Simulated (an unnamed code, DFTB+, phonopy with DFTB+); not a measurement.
**MgAl2C2 (P-3m1): a ladder of cost for phonons**

Aim: how near do cheap force models come to DFT for the phonons of MgAl2C2 (P-3m1)?

Calculated with the unnamed code; DFT PBEsol, scalar-relativistic, plane waves, PAW (first level).

### Step 1. The starting structure

Symmetry: P-3m1, No. 164, trigonal system. Conventional cell: a = 3.377 Å, b = 3.377 Å, c = 5.817 Å, α = 90.00°, β = 90.00°, γ = 120.00°. Nearest to Mg lie 6 C at 2.49 Å. Nearest to Al lie 4 C at 2.06 to 2.08 Å. C has 4 Al at 2.06 to 2.08 Å and 3 Mg at 2.49 Å nearest. Farther neighbours are not listed.

### Step 2. A first look

A cheap run with smearing and empty bands tells whether the crystal has a gap, which sets the smearing width and the k meshes later on.

Input file input.yaml:

```yaml
crystal:
  lattice:
    - [3.377, 0.0, 0.0]
    - [-1.6885, 2.92456779, 0.0]
    - [0.0, 0.0, 5.817]
  atoms:
    - { symbol: Mg, position: [0.0, 0.0, 0.0] }
    - { symbol: Al, position: [0.33333333, 0.66666667, 0.3773] }
    - { symbol: Al, position: [0.66666667, 0.33333333, 0.6227] }
    - { symbol: C, position: [0.33333333, 0.66666667, 0.7346] }
    - { symbol: C, position: [0.66666667, 0.33333333, 0.2654] }
kpoints:
  mp_grid: { grid: [6, 6, 4] }
hamiltonian:
  xc: pbesol
scf:
  occupations: { method: gaussian, width: 0.1 }
output:
  forces: true
  stress: true
  eigenvalues: true
```

On the command line:

```bash
$ dft run input.yaml --threads 2 --pin off --max-ram 5120MiB --backend cpu --events-out ev --progress --plain --runs-dir out
```

Numbers of over 12 decimals in the logs are rounded to 6 here.

Log:

```text
Engine: dft, x86_64-unknown-linux-gnu
Pseudopotentials: kind: paw
Pseudopotential: Mg, paw, valence charge 10, recommended cutoff 420 eV (normal), Mg.paw
Pseudopotential: Al, paw, valence charge 3, recommended cutoff 420 eV (normal), Al.paw
Pseudopotential: C, paw, valence charge 4, recommended cutoff 420 eV (normal), C.paw
Functional definition: PBEsol
  exchange = pbesol_x
  correlation = pbesol_c
Crystal: 5 atoms, lattice volume = 57.450 Å³
Basis set: ecut = 420 eV, 1135 PW (Γ), exchange–correlation on 48×48×80 points (8 copies of the dense FFT grid, shifted against one another)
Bands: 17, of which v1, the nominal top of the filled ones, is band 12 counted from 1 (11 counted from 0)
Symmetry: 12 space group operations
Space group: P-3m1 (ITA 164), of the structure as read, at distance tolerance 3.9e-5 Å
k-points: 24 of 144
Non-local potential: Mg, projectors of the file, l = 0: 3, l = 1: 2, l = 2: 1
[...]
Σ components = -3454.408487   (vs F -3454.408487, Δ=0.00e0)
--- Forces (eV/Å), atoms counted from 1 ---
  atom   1  Mg     0.00000000     0.00000000     0.00000000
  atom   2  Al    -0.00000000    -0.00000000    -3.04414032
  atom   3  Al     0.00000000     0.00000000     3.04414032
  atom   4  C     -0.00000000    -0.00000000    -0.84407411
  atom   5  C      0.00000000     0.00000000     0.84407411
  max |Σ_I F_I| component: 1.11e-16 eV/Å
--- Stress (GPa, compression-positive) ---
        1.591543      -0.000000      -0.000000
       -0.000000       1.591543      -0.000000
       -0.000000      -0.000000      -1.445156
  P = ⅓ Tr σ = 0.5793 GPa (5.793 kbar)
--- Band table (eV; the first three rows and the last of 24) ---
  k-point 0: bands = [... 8 lower, 7.4662, 7.9208, 8.4539, 8.4539, 11.7704, 13.0742, 15.0262, 15.0262]
  k-point 1: bands = [... 8 lower, 7.5322, 7.5322, 8.3684, 8.3684, 12.3768, 13.4235, 14.9344, 14.9344]
  k-point 2: bands = [... 8 lower, 7.6151, 7.6151, 8.2662, 8.2662, 12.7796, 13.7563, 14.8982, 14.8982]
  k-point 23: bands = [... 8 lower, 3.1009, 4.6563, 7.2461, 7.2461, 12.1359, 12.1359, 12.1916, 14.9738]
[key lines of the parts left out:]
SCF converged after 6 iterations
Free energy (F): -3454.408487 eV
Fermi energy:    9.242072 eV
```

Wall time 4.4 s (2 threads of Intel Xeon Platinum 8488C (Sapphire Rapids), shared host); peak memory 0.37 GiB.

Numbers from this step:

```yaml
pressure: 0.5793 GPa
gap_on_the_k_mesh: 1.583 eV
volume_per_atom: 11.49 Å³
```

A gap of 1.6 eV opens on this mesh, so the crystal is taken as an insulator; the start stands at 0.58 GPa.

### Step 3. Rough relaxation

The start is far from rest, so a first relaxation with loose thresholds takes it most of the way.

Changes to input.yaml since step 2:

```diff
@@ -21 +21,6 @@
   eigenvalues: true
+relax:
+  adjacent_minimum: "off"
+  f_tol: 0.05
+  max_steps: 80
+  cell: { stress_tol: 0.5 }
```

Log:

```text
[...]
Crystal: 5 atoms, lattice volume = 57.450 Å³
Basis set: ecut = 420 eV, 1135 PW (Γ), exchange–correlation on 48×48×80 points (8 copies of the dense FFT grid, shifted against one another)
Bands: 17, of which v1, the nominal top of the filled ones, is band 12 counted from 1 (11 counted from 0)
Symmetry: 12 space group operations
[...]
k-points: 24 of 144
[...]
SCF iter   1: F=—  HF=-3454.420295 eV  |F-HF|=—  |Δ(HF+E_count)|=         —  Δρ=7.17e-3  dr2=3.96e-2  ethr=1.77e-3  ⟨swp⟩=5.6  Hψ=2275  notcnv=0
[...]
SCF iter   6: F=-3454.408487 eV  HF=-3454.408487 eV  |F-HF|=7.52e-9  |Δ(HF+E_count)|=   4.05e-7  Δρ=5.25e-6  dr2=6.20e-9  ethr=4.17e-10  ⟨swp⟩=8.0  Hψ=2009  notcnv=0
SCF 1 converged in 6 iterations: F = -3454.408487 eV  dr2 = 6.20e-9
[...]
k-point 1: bands = [... 8 lower, 7.5936, 7.5936, 8.3191, 8.3191, 12.5976, 13.5592, 15.1489, 15.1489, ... 1 higher]
  k-point 2: bands = [... 8 lower, 7.6961, 7.6961, 8.1984, 8.1984, 12.9917, 13.9389, 15.1425, 15.1425, ... 1 higher]
  k-point 23: bands = [... 8 lower, 3.3524, 4.4775, 7.5210, 7.5210, 12.1172, 12.1172, 12.8735, 14.8660, ... 1 higher]
--- Relaxed structure (5 steps of the walk, 5 accepted, 1 SCFs on fresh bases) ---
  F+E_penalty+E_count = -3454.89604916 eV   max|allowed force component| = 2.329e-2 eV/Å   (the final SCF, on the basis selected at the relaxed cell)
  cell:  # Å, volume = 56.9545 Å³
    - [3.376343, 0, -3.652534788758781e-18]
    - [-1.688171, 2.923999, 9.131336971897014e-19]
    - [-6.2916182591210945e-18, -1.816233747770952e-18, 5.769055]
  atoms:
    - { symbol: Mg, position: [0, 0, 0] }
    - { symbol: Al, position: [0.333333, 0.666667, 0.350162] }
    - { symbol: Al, position: [0.666667, 0.333333, 0.649838] }
    - { symbol: C, position: [0.333333, 0.666667, 0.730855] }
    - { symbol: C, position: [0.666667, 0.333333, 0.269145] }
[key lines of the parts left out:]
SCF converged after 6 iterations
Free energy (F): -3454.896049 eV
Fermi energy:    9.490429 eV
P = ⅓ Tr σ = -0.0370 GPa (-0.370 kbar)
```

Wall time 5.9 s (2 threads); peak memory 0.39 GiB.

Step by step:

| step | energy less that of the first step (eV) | largest force component (eV/Å) | pressure (GPa) | volume (Å³) |
| --- | --- | --- | --- | --- |
| 1 | 0.0000 | 3.0441 | 0.58 | 57.45 |
| 2 | -0.3481 | 1.0888 | 0.71 | 56.33 |
| 3 | -0.4458 | 0.5582 | 0.75 | 56.69 |
| 4 | -0.4851 | 0.1484 | 0.33 | 56.93 |
| 5 | -0.4882 | 0.0233 | -0.03 | 56.95 |
| 6* | -0.4876 | 0.0233 | -0.04 | 56.95 |

Relaxation steps marked * repeat the geometry before them on a plane-wave basis chosen anew for their cell, so energy and pressure can jump there.

Forces are held to the 12 operations that the run works with; a distortion that breaks them can't arise in this run.

| conventional cell, symmetrised | before | after | change |
| --- | --- | --- | --- |
| a (Å) | 3.377 | 3.376 | -0.0 % |
| b (Å) | 3.377 | 3.376 | -0.0 % |
| c (Å) | 5.817 | 5.769 | -0.8 % |
| volume (Å³/atom) | 11.49 | 11.39 | -0.9 % |

The atoms that moved most (Å, as changes of fractional coordinates times the final cell):

| atom | dx | dy | dz | length |
| --- | --- | --- | --- | --- |
| Al2 | 0.000 | 0.000 | -0.157 | 0.157 |
| Al3 | 0.000 | 0.000 | 0.157 | 0.157 |
| C5 | 0.000 | 0.000 | 0.022 | 0.022 |
| C4 | 0.000 | 0.000 | -0.022 | 0.022 |

The relaxed structure:

```xyz
5
Lattice="3.3763 0.0000 0.0000 -1.6882 2.9240 0.0000 0.0000 0.0000 5.7691" Properties=species:S:1:pos:R:3 pbc="T T T"
Mg    0.0000    0.0000    0.0000
Al    0.0000    1.9493    2.0201
Al    1.6882    0.9747    3.7489
C     0.0000    1.9493    4.2163
C     1.6882    0.9747    1.5527
```

Numbers from this step:

| Item | Value |
| --- | --- |
| pressure | -0.03702 GPa |
| gap on the k-mesh | 1.781 eV |
| volume per atom | 11.39 Å³ |

### Step 4. Relaxation

Harmonic phonons need atoms free of forces, and the cell at zero pressure is wanted, so the reference level first brings cell and atoms to rest.

Input file input.yaml:

```yaml
crystal:
  lattice:
    - [3.376342753, 0.0, 0.0]
    - [-1.6881713765, 2.923998596, 0.0]
    - [0.0, 0.0, 5.7690545944]
  atoms:
    - { symbol: Mg, position: [0.0, 0.0, 0.0] }
    - { symbol: Al, position: [0.3333333333, 0.6666666667, 0.3501623255] }
    - { symbol: Al, position: [0.6666666667, 0.3333333333, 0.6498376745] }
    - { symbol: C, position: [0.3333333333, 0.6666666667, 0.7308552675] }
    - { symbol: C, position: [0.6666666667, 0.3333333333, 0.2691447325] }
kpoints:
  mp_grid: { grid: [9, 9, 4] }
hamiltonian:
  xc: pbesol
scf:
  occupations: { method: gaussian, width: 0.02 }
output:
  forces: true
  stress: true
  eigenvalues: true
  write_density: true
  write_potential: true
  elf: true
  volumetric_format: npy
relax:
  adjacent_minimum: "off"
  f_tol: 0.005
  max_steps: 80
  cell: { stress_tol: 0.05 }
```

Log:

```text
[...]
Crystal: 5 atoms, lattice volume = 56.955 Å³
Basis set: ecut = 420 eV, 1135 PW (Γ), exchange–correlation on 48×48×80 points (8 copies of the dense FFT grid, shifted against one another)
Bands: 17, of which v1, the nominal top of the filled ones, is band 12 counted from 1 (11 counted from 0)
Symmetry: 12 space group operations
[...]
k-points: 43 of 324
[...]
SCF iter   1: F=—  HF=-3454.915246 eV  |F-HF|=—  |Δ(HF+E_count)|=         —  Δρ=7.22e-3  dr2=4.07e-2  ethr=1.77e-3  ⟨swp⟩=6.4  Hψ=4386  notcnv=0
[...]
SCF iter   6: F=-3454.902959 eV  HF=-3454.902959 eV  |F-HF|=6.41e-10  |Δ(HF+E_count)|=   2.49e-7  Δρ=3.70e-6  dr2=3.59e-9  ethr=4.17e-10  ⟨swp⟩=11.9  Hψ=5257  notcnv=0
SCF 1 converged in 6 iterations: F = -3454.902959 eV  dr2 = 3.59e-9
[...]
relax step   1: F+E_penalty+E_count = -3454.90295877 eV  Δ(F+E_penalty+E_count) = +0.000e0 eV  max|allowed force component| = 2.292e-2 eV/Å  Δτ_max = 0.0000 Å  P = -0.017 GPa  Ω = 56.955 Å³  (6 SCF iters, dr2 threshold 1.00e-7 eV, accepted)
[...]
relax step   2: F+E_penalty+E_count = -3454.90298412 eV  Δ(F+E_penalty+E_count) = -2.534e-5 eV  max|allowed force component| = 1.198e-2 eV/Å  Δτ_max = 0.0012 Å  P = -0.023 GPa  Ω = 56.975 Å³  energy of the carried Pulay correction = -2.687e-5 eV  (6 SCF iters, accepted)
[...]
relax step   4: F+E_penalty+E_count = -3454.90301052 eV  Δ(F+E_penalty+E_count) = -8.352e-6 eV  max|allowed force component| = 2.480e-3 eV/Å  Δτ_max = 0.0000 Å  P = -0.003 GPa  Ω = 56.972 Å³  stress off target by 1.10e-2 GPa  SCF on the basis re-selected at this cell (its energy is not comparable with the rows above)  (8 SCF iters)
basis re-selected at this cell: Δ(F+E_penalty+E_count) = -8.352e-6 eV, ΔP = +0.001 GPa vs the last step (what re-selecting the basis moved, of the pressure what is left beyond the Pulay correction that the steps carried, after the strain that the cell walked since its last selection, with what the two solves' SCF thresholds leave and, on support functions, any second-order correction that the steps lacked; it is no m [...]
SCF converged after 8 iterations
Free energy (F): -3454.903011 eV
[...]
Internal energy: -3454.903011 eV  (E = F + TS)
E sigma→0 (E₀):  -3454.903011 eV
Fermi energy:    9.479003 eV
[...]
--- Forces (eV/Å), atoms counted from 1 ---
  atom   1  Mg     0.00000000     0.00000000     0.00000000
  atom   2  Al     0.00000000     0.00000000    -0.00194104
  atom   3  Al     0.00000000    -0.00000000     0.00194104
  atom   4  C     -0.00000000    -0.00000000     0.00248004
  atom   5  C      0.00000000     0.00000000    -0.00248004
  max |Σ_I F_I| component: 4.86e-17 eV/Å
--- Stress (GPa, compression-positive) ---
       -0.009979       0.000000       0.000000
        0.000000      -0.009979      -0.000000
        0.000000      -0.000000       0.011015
  P = ⅓ Tr σ = -0.0030 GPa (-0.030 kbar)
--- Band table (eV; the first three rows and the last of 43) ---
  k-point 0: bands = [... 8 lower, 7.5147, 8.3923, 8.4068, 8.4068, 11.9583, 13.1188, 15.2219, 15.2219, ... 1 higher]
  k-point 1: bands = [... 8 lower, 7.5898, 7.5898, 8.3134, 8.3134, 12.5933, 13.5598, 15.1530, 15.1530, ... 1 higher]
  k-point 2: bands = [... 8 lower, 7.6915, 7.6915, 8.1935, 8.1935, 12.9930, 13.9404, 15.1467, 15.1467, ... 1 higher]
  k-point 42: bands = [... 8 lower, 3.3492, 4.4727, 7.5137, 7.5137, 12.1046, 12.1046, 12.8713, 14.8487, ... 1 higher]
--- Relaxed structure (3 steps of the walk, 3 accepted, 1 SCFs on fresh bases) ---
[...]
cell:  # Å, volume = 56.9717 Å³
    - [3.375647, 0, 1.9035532397340502e-19]
    - [-1.687824, 2.923396, 0]
    - [3.2525437630940587e-19, 0, 5.773172]
  atoms:
    - { symbol: Mg, position: [0, 0, 0] }
    - { symbol: Al, position: [0.333333, 0.666667, 0.349992] }
    - { symbol: Al, position: [0.666667, 0.333333, 0.650008] }
    - { symbol: C, position: [0.333333, 0.666667, 0.730651] }
    - { symbol: C, position: [0.666667, 0.333333, 0.269349] }
```

Run time: 5.5 s. Hardware: 2 threads; peak memory 0.42 GiB; 10 s of CPU time.

Little changed from the start: no atom moved by 0.005 Å and no cell edge by 0.1 %.

Numbers from this step:

```
pressure          : -0.002981 GPa
gap on the k-mesh : 1.752 eV
```

### Step 5. Tight relaxation

Linear response wants forces and stress near zero, so the relaxation is tightened. Mesh or smearing change with it, which can move the cell a little.

Input file input.yaml:

```yaml
crystal:
  lattice:
    - [3.3756473472, 0.0, 0.0]
    - [-1.6878236736, 2.9233963569, 0.0]
    - [0.0, 0.0, 5.7731724442]
  atoms:
    - { symbol: Mg, position: [0.0, 0.0, 0.0] }
    - { symbol: Al, position: [0.3333333333, 0.6666666667, 0.3499920629] }
    - { symbol: Al, position: [0.6666666667, 0.3333333333, 0.6500079371] }
    - { symbol: C, position: [0.3333333333, 0.6666666667, 0.730650843] }
    - { symbol: C, position: [0.6666666667, 0.3333333333, 0.269349157] }
kpoints:
  mp_grid: { grid: [9, 9, 4] }
hamiltonian:
  xc: pbesol
scf:
  occupations: { method: fixed }
output:
  forces: true
  stress: true
  eigenvalues: true
relax:
  adjacent_minimum: "off"
  f_tol: 0.001
  max_steps: 60
  cell: { stress_tol: 0.01 }
```

Log:

```text
[...]
Crystal: 5 atoms, lattice volume = 56.972 Å³
Basis set: ecut = 420 eV, 1135 PW (Γ), exchange–correlation on 48×48×80 points (8 copies of the dense FFT grid, shifted against one another)
Bands: 17, of which v1, the nominal top of the filled ones, is band 12 counted from 1 (11 counted from 0)
Symmetry: 12 space group operations
[...]
k-points: 43 of 324
[...]
SCF iter   1: F=—  HF=-3454.915251 eV  |F-HF|=—  |Δ(HF+E_count)|=         —  Δρ=7.21e-3  dr2=4.07e-2  ethr=1.77e-3  ⟨swp⟩=5.0  Hψ=3474  notcnv=0  defer=121
[...]
SCF iter   6: F=-3454.903011 eV  HF=-3454.903011 eV  |F-HF|=5.49e-9  |Δ(HF+E_count)|=   9.42e-7  Δρ=8.42e-6  dr2=2.81e-8  ethr=4.17e-10  ⟨swp⟩=8.1  Hψ=4801  notcnv=0
SCF 1 converged in 6 iterations: F = -3454.903011 eV  dr2 = 2.81e-8
[...]
relax step   1: F+E_penalty+E_count = -3454.90301051 eV  Δ(F+E_penalty+E_count) = +0.000e0 eV  max|allowed force component| = 2.521e-3 eV/Å  Δτ_max = 0.0000 Å  P = -0.002 GPa  Ω = 56.972 Å³  (6 SCF iters, dr2 threshold 1.00e-7 eV, accepted)
[...]
relax step   2: F+E_penalty+E_count = -3454.90301413 eV  Δ(F+E_penalty+E_count) = -3.624e-6 eV  max|allowed force component| = 1.930e-3 eV/Å  Δτ_max = 0.0001 Å  P = +0.000 GPa  Ω = 56.970 Å³  energy of the carried Pulay correction = +2.708e-6 eV  (4 SCF iters, dr2 threshold 1.03e-9 eV, accepted)
[...]
relax step   4: F+E_penalty+E_count = -3454.90301413 eV  Δ(F+E_penalty+E_count) = +1.844e-6 eV  max|allowed force component| = 4.647e-4 eV/Å  Δτ_max = 0.0000 Å  P = +0.002 GPa  Ω = 56.969 Å³  stress off target by 6.34e-3 GPa  SCF on the basis re-selected at this cell (its energy is not comparable with the rows above)  (6 SCF iters)
[...]
SCF converged after 6 iterations
Free energy (F): -3454.903014 eV
[...]
Internal energy: -3454.903014 eV  (E = F + TS)
E sigma→0 (E₀):  -3454.903014 eV
Fermi energy:    8.603445 eV
[...]
--- Forces (eV/Å), atoms counted from 1 ---
  atom   1  Mg    -0.00000000     0.00000000     0.00000000
  atom   2  Al     0.00000000     0.00000000    -0.00046466
  atom   3  Al     0.00000000    -0.00000000     0.00046466
  atom   4  C      0.00000000     0.00000000    -0.00001678
  atom   5  C      0.00000000     0.00000000     0.00001678
  max |Σ_I F_I| component: 3.24e-32 eV/Å
--- Stress (GPa, compression-positive) ---
        0.006338       0.000000       0.000000
        0.000000       0.006338       0.000000
        0.000000       0.000000      -0.005824
  P = ⅓ Tr σ = 0.0023 GPa (0.023 kbar)
--- Band table (eV; the first three rows and the last of 43) ---
  k-point 0: bands = [... 8 lower, 7.5162, 8.3932, 8.4076, 8.4076, 11.9584, 13.1202, 15.2238, 15.2238, ... 1 higher]
  k-point 1: bands = [... 8 lower, 7.5913, 7.5913, 8.3142, 8.3142, 12.5949, 13.5608, 15.1549, 15.1549, ... 1 higher]
  k-point 2: bands = [... 8 lower, 7.6931, 7.6931, 8.1942, 8.1942, 12.9949, 13.9418, 15.1487, 15.1487, ... 1 higher]
  k-point 42: bands = [... 8 lower, 3.3502, 4.4726, 7.5140, 7.5140, 12.1046, 12.1046, 12.8701, 14.8505, ... 1 higher]
--- Relaxed structure (3 steps of the walk, 3 accepted, 1 SCFs on fresh bases) ---
[...]
cell:  # Å, volume = 56.9687 Å³
    - [3.375447, 0, 0]
    - [-1.687724, 2.923223, 0]
    - [0, 0, 5.773550]
  atoms:
    - { symbol: Mg, position: [0, 0, 0] }
    - { symbol: Al, position: [0.333333, 0.666667, 0.349967] }
    - { symbol: Al, position: [0.666667, 0.333333, 0.650033] }
    - { symbol: C, position: [0.333333, 0.666667, 0.730693] }
    - { symbol: C, position: [0.666667, 0.333333, 0.269307] }
```

Run time: 5.3 s. Hardware: 2 threads; peak memory 0.38 GiB; 9.8 s of CPU time.

Little changed from the start: no atom moved by 0.005 Å and no cell edge by 0.1 %.

Numbers from this step:

```yaml
pressure: 0.002284 GPa
```

The pressure is down to 0.002 GPa, small enough for phonons.

(Part 1 of 3 ends here.)

[Host names and launcher messages were left out of these logs when they were recorded.]

[Logs are printed without paths, hosts, clocks, repeated set-up lines and the standing remarks that a program may print on its own settings, such as how far it seeks lower states.]

[Hosts, paths, dates, database ids (printed as entryN), source tags and the programs' standing remarks are cut or masked in the printed files.]
